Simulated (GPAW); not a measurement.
# Zn2CdN2: what the settings do to the optical spectrum

Aim: to see which settings the spectrum of Zn2CdN2 depends on, and what each costs.

Program: GPAW 26.7.0. Level of theory: DFT, LDA, plane-wave PAW (GPAW data sets), scalar-relativistic, RPA, optical limit. Results are calculated unless marked as measured.

## (1) The structure

It takes space group P-3m1 (No. 164, trigonal). Conventional cell: a = 3.468 Å, b = 3.468 Å, c = 6.111 Å, α = 90.00°, β = 90.00°, γ = 120.00°. Nearest to Cd lie 6 N at 2.58 Å. Nearest to Zn lie 4 N at 2.07 to 2.33 Å. N has 4 Zn at 2.07 to 2.33 Å and 3 Cd at 2.58 Å nearest. Farther neighbours and most contacts between anions are not listed.

As a file:

```xyz
5
Lattice="3.4685 0.0000 0.0000 -1.7342 3.0038 0.0000 0.0000 0.0000 6.1113" Properties=species:S:1:pos:R:3 pbc="T T T"
Cd    0.0000    0.0000    3.0557
Zn    0.0000    2.0025    5.2060
Zn    1.7342    1.0013    0.9053
N     0.0000    2.0025    1.4297
N     1.7342    1.0013    4.6816
```

## (2) Bands for the response

At the fixed density, many empty bands are solved on the mesh of the response, since the spectrum sums over them.

This step: DFT, LDA, plane-wave PAW (GPAW data sets), scalar-relativistic, bands at fixed density (GPAW 26.7.0).

Contents of nscf.py:

```python
from ase.dft.bandgap import bandgap
from gpaw import GPAW, FermiDirac

calc = GPAW('gs.gpw').fixed_density(kpts={'size': (12, 12, 6), 'gamma': True}, nbands=53, convergence={'bands': 47},
                                    occupations=FermiDirac(0.05), txt='nscf.txt')
print('gap (eV)', bandgap(calc, output=None)[0])
print('direct gap (eV)', bandgap(calc, direct=True, output=None)[0])
calc.write('full.gpw', mode='all')
```

The run is started by

```bash
> OMP_NUM_THREADS=1 python nscf.py
```

Numbers of over 12 decimals in the logs are rounded to 6 here.

What it wrote:

```text
Diagonalizing LCAO Hamiltonian
Converting LCAO to pw mode
convergence criteria:
- Maximum integral of absolute [eigenst]ate change: 4e-08 eV^2 / valence electron
maximum number of iterations: 150

SCF iterations
|iter     |      energy | eigst |  dens |
|iter:   1||             | +2.75 |       |
|iter:   2||             | +2.00 |       |
|iter:   3||             | +1.51 |       |
[...]
|iter:  17||             | -6.65 |       |
|iter:  18||             | -7.18 |       |
|iter:  19||             | -7.65c|       |
SCF steps: 19
  __  _  _
 | _ |_)|_||  |
 |__||  | ||/\| - 26.7.0

Versions:
  Python: 3.12.14
  ASE:    3.29.0
  Numpy:  2.5.5
  Scipy:  1.18.1
  Libxc:  7.0.0

Input parameters:
  mode=PW(ecut=500.0),
  convergence={'bands': 47},
  gpts=array([18, 18, 32]),
  kpts=MonkhorstPack(size=(12, 12, 6), gamma=True),
  maxiter=150,
  nbands=53,
  occupations=Occupations(name='fermi-dirac', width=0.05, fixmagmom=False),
  parallel={},
  xc=XC(name='LDA')

--- standard output ---
gap (eV) 0.0
direct gap (eV) 0.0
```

The job ended after 11 min (1 thread of Arm Neoverse V1, shared host; peak memory 0.62 GiB).

## (3) Dielectric function, RPA

Local fields let the induced charge screen the field inside the cell, which as a rule lowers ε, most along directions where the density is uneven.

This step: DFT, LDA, plane-wave PAW (GPAW data sets), scalar-relativistic, RPA, optical limit (GPAW 26.7.0).

Contents of df.py:

```python
from gpaw.response.df import DielectricFunction

df = DielectricFunction('full.gpw', frequencies={'type': 'nonlinear', 'domega0': 0.03, 'omega2': 8},
                        ecut=50,
                        eta=0.1,
                        nbands=47,
                        rate=0.05,
                        txt='df.txt')
for direction in ['x', 'z']:
    df.get_dielectric_function(xc='RPA', direction=direction, filename=f'df_{direction}.csv')
```

The run is started by

```bash
> OMP_NUM_THREADS=1 python df.py
```

What it wrote:

```text
Using integrator: PointIntegrator
NonLinearFrequencyDescriptor(from 0.000 to 42.001 eV, 442 points)
Nonperiodic BCs:  [False False False]
Using integrator: PointIntegrator
NonLinearFrequencyDescriptor(from 0.000 to 42.001 eV, 442 points)
Nonperiodic BCs:  [False False False]
Using integrator: PointIntegrator

Calculating chi0 body with:
    Ground state adapter containing:
    Number of spins: 1
    Number of kpoints: 864
    Number of irreducible kpoints: 242
    Number of completely occupied states: 19
    Number of partially occupied states: 24

[...]
Integral kind: spectral function wings

Calculating drude chi0 with:
    Number of frequency points:442
    Plasma frequency decay rate: 0.05 eV

    Ground state adapter containing:
    Number of spins: 1
    Number of kpoints: 864
    Number of irreducible kpoints: 242
    Number of completely occupied states: 19
    Number of partially occupied states: 24

Symmetries of q_c:
    Direct symmetries (Uq -> q): 4
    Indirect symmetries (TUq -> q): 0
In total 4 allowed symmetries.

242 groups of equivalent kpoints. 71.990741% reduction.

Integral kind: intraband
Plasma frequency:
[[0.6 -0.j   0.  +0.12j 0.  +0.j  ]
 [0.  +0.12j 0.61-0.j   0.  +0.j  ]
 [0.  +0.j   0.  +0.j   1.23+0.j  ]]
```

Wall time 95 s (1 thread); peak memory 0.35 GiB.

The Im ε has structure finer than the step of the table below, so its rows give means over 0.5 eV, whole bins alone (the curve runs from 0.305 to 23.3 eV). Peaks (eV: height): E ∥ x 1.38: 6.04, 2.98: 11.2, 4.07: 8.24, 8.45: 6.83; E ∥ z 0.68: 9.17, 1.25: 8.42, 2.62: 15.1, 4.52: 9.53, 7.32: 5.84.

Sum at mesh points, not converged in k. The Im ε by photon energy; means over each step:

```csv
photon energy (eV),E ∥ x,E ∥ z
1.0,5.37,5.91
1.5,4.47,6.21
2.0,5.75,8.53
2.5,8.21,12.9
3.0,10.6,12.4
3.5,8.03,9.58
4.0,7.44,8.36
4.5,6.16,8.32
5.0,4.82,6.32
5.5,4.60,5.06
6.0,3.99,3.07
6.5,4.50,3.21
7.0,5.51,4.48
7.5,5.30,5.51
8.0,6.35,5.13
8.5,6.70,5.12
9.0,6.45,5.28
9.5,4.77,5.00
10.0,3.57,3.19
10.5,2.81,2.69
11.0,2.53,2.36
11.5,1.96,2.07
12.0,1.71,1.75
12.5,1.72,1.36
13.0,1.52,1.31
13.5,1.17,1.04
14.0,1.11,0.974
14.5,1.09,1.04
15.0,0.845,0.859
15.5,0.715,0.813
16.0,0.786,0.962
16.5,0.717,0.963
17.0,0.611,0.673
17.5,0.637,0.513
18.0,0.647,0.547
18.5,0.571,0.544
19.0,0.505,0.552
19.5,0.474,0.509
20.0,0.480,0.510
20.5,0.435,0.476
21.0,0.425,0.402
21.5,0.435,0.325
22.0,0.415,0.291
22.5,0.399,0.320
23.0,0.385,0.367
```

## (4) ALDA kernel

ALDA on top of RPA lets exchange and correlation respond too.

This step: DFT, LDA, plane-wave PAW (GPAW data sets), scalar-relativistic, linear-response TDDFT with the ALDA kernel, optical limit (GPAW 26.7.0).

df.py: that of step 3 with these lines changed.

```diff
@@ -8,3 +8,3 @@
                         txt='df.txt')
-for direction in ['x', 'z']:
-    df.get_dielectric_function(xc='RPA', direction=direction, filename=f'df_{direction}.csv')
+for direction in ['x']:
+    df.get_dielectric_function(xc='ALDA', direction=direction, filename=f'df_{direction}.csv')
```

The run is started by

```bash
> OMP_NUM_THREADS=1 python df.py
```

What it wrote:

```text
Using integrator: PointIntegrator
NonLinearFrequencyDescriptor(from 0.000 to 42.001 eV, 442 points)
Nonperiodic BCs:  [False False False]
Using integrator: PointIntegrator
NonLinearFrequencyDescriptor(from 0.000 to 42.001 eV, 442 points)
Nonperiodic BCs:  [False False False]
Using integrator: PointIntegrator

Calculating chi0 body with:
    Ground state adapter containing:
    Number of spins: 1
    Number of kpoints: 864
    Number of irreducible kpoints: 242
    Number of completely occupied states: 19
    Number of partially occupied states: 24

[...]
Integral kind: spectral function wings

Calculating drude chi0 with:
    Number of frequency points:442
    Plasma frequency decay rate: 0.05 eV

    Ground state adapter containing:
    Number of spins: 1
    Number of kpoints: 864
    Number of irreducible kpoints: 242
    Number of completely occupied states: 19
    Number of partially occupied states: 24

Symmetries of q_c:
    Direct symmetries (Uq -> q): 4
    Indirect symmetries (TUq -> q): 0
In total 4 allowed symmetries.

242 groups of equivalent kpoints. 71.990741% reduction.

Integral kind: intraband
Plasma frequency:
[[0.6 -0.j   0.  +0.12j 0.  +0.j  ]
 [0.  +0.12j 0.61-0.j   0.  +0.j  ]
 [0.  +0.j   0.  +0.j   1.23+0.j  ]]
```

Elapsed: 97 s, on 1 thread; peak memory 0.69 GiB.

The Im ε has structure finer than the step of the table below, so its rows give means over 0.5 eV, whole bins alone (the curve runs from 0.305 to 23.3 eV). Peaks (eV: height): base run 1.38: 6.04, 2.98: 11.2, 4.07: 8.24, 8.45: 6.83; ALDA kernel 1.38: 6.01, 2.98: 11.2, 4.07: 8.28, 8.45: 7.12.

The runs together. Im ε against photon energy; means over each step:

| photon energy (eV) | base run | ALDA kernel |
| --- | --- | --- |
| 1.0 | 5.37 | 5.35 |
| 1.5 | 4.47 | 4.46 |
| 2.0 | 5.75 | 5.75 |
| 2.5 | 8.21 | 8.24 |
| 3.0 | 10.6 | 10.6 |
| 3.5 | 8.03 | 8.05 |
| 4.0 | 7.44 | 7.49 |
| 4.5 | 6.16 | 6.22 |
| 5.0 | 4.82 | 4.87 |
| 5.5 | 4.60 | 4.65 |
| 6.0 | 3.99 | 4.06 |
| 6.5 | 4.50 | 4.66 |
| 7.0 | 5.51 | 5.75 |
| 7.5 | 5.30 | 5.58 |
| 8.0 | 6.35 | 6.66 |
| 8.5 | 6.70 | 6.96 |
| 9.0 | 6.45 | 6.54 |
| 9.5 | 4.77 | 4.72 |
| 10.0 | 3.57 | 3.54 |
| 10.5 | 2.81 | 2.80 |
| 11.0 | 2.53 | 2.53 |
| 11.5 | 1.96 | 1.97 |
| 12.0 | 1.71 | 1.73 |
| 12.5 | 1.72 | 1.74 |
| 13.0 | 1.52 | 1.51 |
| 13.5 | 1.17 | 1.16 |
| 14.0 | 1.11 | 1.12 |
| 14.5 | 1.09 | 1.08 |
| 15.0 | 0.845 | 0.833 |
| 15.5 | 0.715 | 0.715 |
| 16.0 | 0.786 | 0.786 |
| 16.5 | 0.717 | 0.712 |
| 17.0 | 0.611 | 0.607 |
| 17.5 | 0.637 | 0.636 |
| 18.0 | 0.647 | 0.643 |
| 18.5 | 0.571 | 0.566 |
| 19.0 | 0.505 | 0.499 |
| 19.5 | 0.474 | 0.473 |
| 20.0 | 0.480 | 0.479 |
| 20.5 | 0.435 | 0.434 |
| 21.0 | 0.425 | 0.425 |
| 21.5 | 0.435 | 0.436 |
| 22.0 | 0.415 | 0.420 |
| 22.5 | 0.399 | 0.402 |
| 23.0 | 0.385 | 0.388 |

## (5) One more variant

In this try the input is made faulty on purpose, to show what that does.

This step: DFT, LDA, plane-wave PAW (GPAW data sets), scalar-relativistic, RPA, optical limit (GPAW 26.7.0).

Contents of df.py:

```python
from gpaw.response.df import DielectricFunction

df = DielectricFunction('full.gpw', frequencies={'type': 'nonlinear', 'domega0': 0.03, 'omega2': 8},
                        ecut=50,
                        eta=0.005,
                        nbands=47,
                        rate=0.05,
                        txt='df.txt')
for direction in ['x']:
    df.get_dielectric_function(xc='RPA', direction=direction, filename=f'df_{direction}.csv')
```

The run is started by

```bash
> OMP_NUM_THREADS=1 python df.py
```

What it wrote:

```text
Using integrator: PointIntegrator
NonLinearFrequencyDescriptor(from 0.000 to 42.001 eV, 442 points)
Nonperiodic BCs:  [False False False]
Using integrator: PointIntegrator
NonLinearFrequencyDescriptor(from 0.000 to 42.001 eV, 442 points)
Nonperiodic BCs:  [False False False]
Using integrator: PointIntegrator

Calculating chi0 body with:
    Ground state adapter containing:
    Number of spins: 1
    Number of kpoints: 864
    Number of irreducible kpoints: 242
    Number of completely occupied states: 19
    Number of partially occupied states: 24

    Linear response parametrization:
    q_c: [0.0, 0.0, 0.0]
    Number of frequency points: 442
    Planewave cutoff: 50.0
    Number of bands: 47
    Number of planewaves: 37
    Broadening (eta): 0.005

Integrating chi0 body.

Symmetries of q_c:
    Direct symmetries (Uq -> q): 4
    Indirect symmetries (TUq -> q): 0
In total 4 allowed symmetries.

242 groups of equivalent kpoints. 71.990741% reduction.

Integral kind: spectral function

Calculating chi0 optical extensions with:
    Ground state adapter containing:
    Number of spins: 1
    Number of kpoints: 864
    Number of irreducible kpoints: 242
    Number of completely occupied states: 19
    Number of partially occupied states: 24

    Linear response parametrization:
    Number of frequency points: 442
    Planewave cutoff: 50.0
    Number of bands: 47
    Number of planewaves: 37
    Broadening (eta): 0.005
Integrating chi0 head and wings.

Symmetries of q_c:
    Direct symmetries (Uq -> q): 4
    Indirect symmetries (TUq -> q): 0
In total 4 allowed symmetries.

242 groups of equivalent kpoints. 71.990741% reduction.

Integral kind: spectral function wings

Calculating drude chi0 with:
    Number of frequency points:442
    Plasma frequency decay rate: 0.05 eV

    Ground state adapter containing:
    Number of spins: 1
    Number of kpoints: 864
    Number of irreducible kpoints: 242
    Number of completely occupied states: 19
    Number of partially occupied states: 24

Symmetries of q_c:
    Direct symmetries (Uq -> q): 4
    Indirect symmetries (TUq -> q): 0
In total 4 allowed symmetries.

242 groups of equivalent kpoints. 71.990741% reduction.

Integral kind: intraband
Plasma frequency:
[[0.6 -0.j   0.  +0.12j 0.  +0.j  ]
 [0.  +0.12j 0.61-0.j   0.  +0.j  ]
 [0.  +0.j   0.  +0.j   1.23+0.j  ]]
```

Run time: 91 s. Hardware: 1 thread; peak memory 0.35 GiB.

The run finished. A setting was moved off its sound value on purpose, so it serves as a test and not as the result.

The fault put into the input: a broadening far under the mesh's level spacing.

The cure is to go back to the base run's input.

The Im ε has structure finer than the step of the table below, so its rows give means over 0.5 eV, whole bins alone (the curve runs from 0.305 to 23.3 eV). Peaks (eV: height): sound run 1.38: 6.04, 2.98: 11.2, 4.07: 8.24, 8.45: 6.83; this run 0.43: 41.8, 0.65: 26.2, 0.85: 14.2, 1.38: 15.8, 2.36: 14.8, 2.90: 14.9, 3.18: 18.2.

The runs together. The Im ε by photon energy; means over each step:

| photon energy (eV) | sound run | this run |
| --- | --- | --- |
| 1.0 | 5.37 | 5.35 |
| 1.5 | 4.47 | 4.37 |
| 2.0 | 5.75 | 5.84 |
| 2.5 | 8.21 | 8.60 |
| 3.0 | 10.6 | 11.8 |
| 3.5 | 8.03 | 8.05 |
| 4.0 | 7.44 | 7.61 |
| 4.5 | 6.16 | 6.14 |
| 5.0 | 4.82 | 4.76 |
| 5.5 | 4.60 | 4.43 |
| 6.0 | 3.99 | 3.85 |
| 6.5 | 4.50 | 4.47 |
| 7.0 | 5.51 | 5.67 |
| 7.5 | 5.30 | 5.19 |
| 8.0 | 6.35 | 6.59 |
| 8.5 | 6.70 | 7.05 |
| 9.0 | 6.45 | 6.93 |
| 9.5 | 4.77 | 4.70 |
| 10.0 | 3.57 | 3.52 |
| 10.5 | 2.81 | 2.68 |
| 11.0 | 2.53 | 2.55 |
| 11.5 | 1.96 | 1.88 |
| 12.0 | 1.71 | 1.62 |
| 12.5 | 1.72 | 1.73 |
| 13.0 | 1.52 | 1.55 |
| 13.5 | 1.17 | 1.11 |
| 14.0 | 1.11 | 1.08 |
| 14.5 | 1.09 | 1.11 |
| 15.0 | 0.845 | 0.813 |
| 15.5 | 0.715 | 0.658 |
| 16.0 | 0.786 | 0.792 |
| 16.5 | 0.717 | 0.708 |
| 17.0 | 0.611 | 0.582 |
| 17.5 | 0.637 | 0.627 |
| 18.0 | 0.647 | 0.656 |
| 18.5 | 0.571 | 0.561 |
| 19.0 | 0.505 | 0.487 |
| 19.5 | 0.474 | 0.462 |
| 20.0 | 0.480 | 0.481 |
| 20.5 | 0.435 | 0.421 |
| 21.0 | 0.425 | 0.415 |
| 21.5 | 0.435 | 0.436 |
| 22.0 | 0.415 | 0.410 |
| 22.5 | 0.399 | 0.394 |
| 23.0 | 0.385 | 0.381 |

## (6) Local-field cutoff, 130 eV

The size of the dielectric matrix is changed.

Contents of df.py:

```python
from gpaw.response.df import DielectricFunction

df = DielectricFunction('full.gpw', frequencies={'type': 'nonlinear', 'domega0': 0.03, 'omega2': 8},
                        ecut=130,
                        eta=0.1,
                        nbands=47,
                        rate=0.05,
                        txt='df.txt')
for direction in ['z']:
    df.get_dielectric_function(xc='RPA', direction=direction, filename=f'df_{direction}.csv')
```

The run is started by

```bash
> OMP_NUM_THREADS=1 python df.py
```

What it wrote:

```text
Using integrator: PointIntegrator
NonLinearFrequencyDescriptor(from 0.000 to 42.001 eV, 442 points)
Nonperiodic BCs:  [False False False]
Using integrator: PointIntegrator
NonLinearFrequencyDescriptor(from 0.000 to 42.001 eV, 442 points)
Nonperiodic BCs:  [False False False]
Using integrator: PointIntegrator

Calculating chi0 body with:
    Ground state adapter containing:
    Number of spins: 1
    Number of kpoints: 864
    Number of irreducible kpoints: 242
    Number of completely occupied states: 19
    Number of partially occupied states: 24

[...]
Integral kind: spectral function wings

Calculating drude chi0 with:
    Number of frequency points:442
    Plasma frequency decay rate: 0.05 eV

    Ground state adapter containing:
    Number of spins: 1
    Number of kpoints: 864
    Number of irreducible kpoints: 242
    Number of completely occupied states: 19
    Number of partially occupied states: 24

Symmetries of q_c:
    Direct symmetries (Uq -> q): 4
    Indirect symmetries (TUq -> q): 0
In total 4 allowed symmetries.

242 groups of equivalent kpoints. 71.990741% reduction.

Integral kind: intraband
Plasma frequency:
[[0.6 -0.j   0.  +0.12j 0.  +0.j  ]
 [0.  +0.12j 0.61-0.j   0.  +0.j  ]
 [0.  +0.j   0.  +0.j   1.23+0.j  ]]
```

It took 2 min on 1 thread; peak memory 1.2 GiB.

This step gave:

```
centre of weight of the main loss peak, E along z : 19.28 eV
```

The Im ε has structure finer than the step of the table below, so its rows give means over 0.5 eV, whole bins alone (the curve runs from 0.305 to 23.3 eV). Peaks (eV: height): base run 0.68: 9.17, 1.25: 8.42, 2.62: 15.1, 4.52: 9.53, 7.32: 5.84; local-field cutoff, 130 eV 0.68: 8.84, 1.25: 7.89, 2.62: 13.9, 4.52: 9.80, 7.32: 5.76.

The runs together. Table of Im ε by photon energy; means over each step:

```
photon energy (eV)  base run  local-field cutoff, 130 eV
               1.0      5.91                        5.58
               1.5      6.21                        5.73
               2.0      8.53                        7.65
               2.5      12.9                        11.8
               3.0      12.4                        12.1
               3.5      9.58                        9.77
               4.0      8.36                        8.56
               4.5      8.32                        8.53
               5.0      6.32                        6.57
               5.5      5.06                        5.33
               6.0      3.07                        3.16
               6.5      3.21                        3.24
               7.0      4.48                        4.37
               7.5      5.51                        5.46
               8.0      5.13                        5.11
               8.5      5.12                        5.13
               9.0      5.28                        5.26
               9.5      5.00                        4.99
              10.0      3.19                        3.19
              10.5      2.69                        2.69
              11.0      2.36                        2.37
              11.5      2.07                        2.06
              12.0      1.75                        1.75
              12.5      1.36                        1.37
              13.0      1.31                        1.32
              13.5      1.04                        1.04
              14.0     0.974                       0.968
              14.5      1.04                        1.03
              15.0     0.859                       0.864
              15.5     0.813                       0.820
              16.0     0.962                       0.948
              16.5     0.963                       0.951
              17.0     0.673                       0.683
              17.5     0.513                       0.517
              18.0     0.547                       0.548
              18.5     0.544                       0.543
              19.0     0.552                       0.553
              19.5     0.509                       0.511
              20.0     0.510                       0.516
              20.5     0.476                       0.488
              21.0     0.402                       0.415
              21.5     0.325                       0.332
              22.0     0.291                       0.289
              22.5     0.320                       0.314
              23.0     0.367                       0.364
```

(Part 1 of 2 ends here.)

[Machine, clock and banner lines and Python warnings are left out of the logs.]

[Logs are printed without paths, hosts, clocks, repeated set-up lines and the standing remarks that a program may print on its own settings, such as how far it seeks lower states.]

[Hosts, paths, dates, database ids (printed as entryN), source tags and the programs' standing remarks are cut or masked in the printed files.]
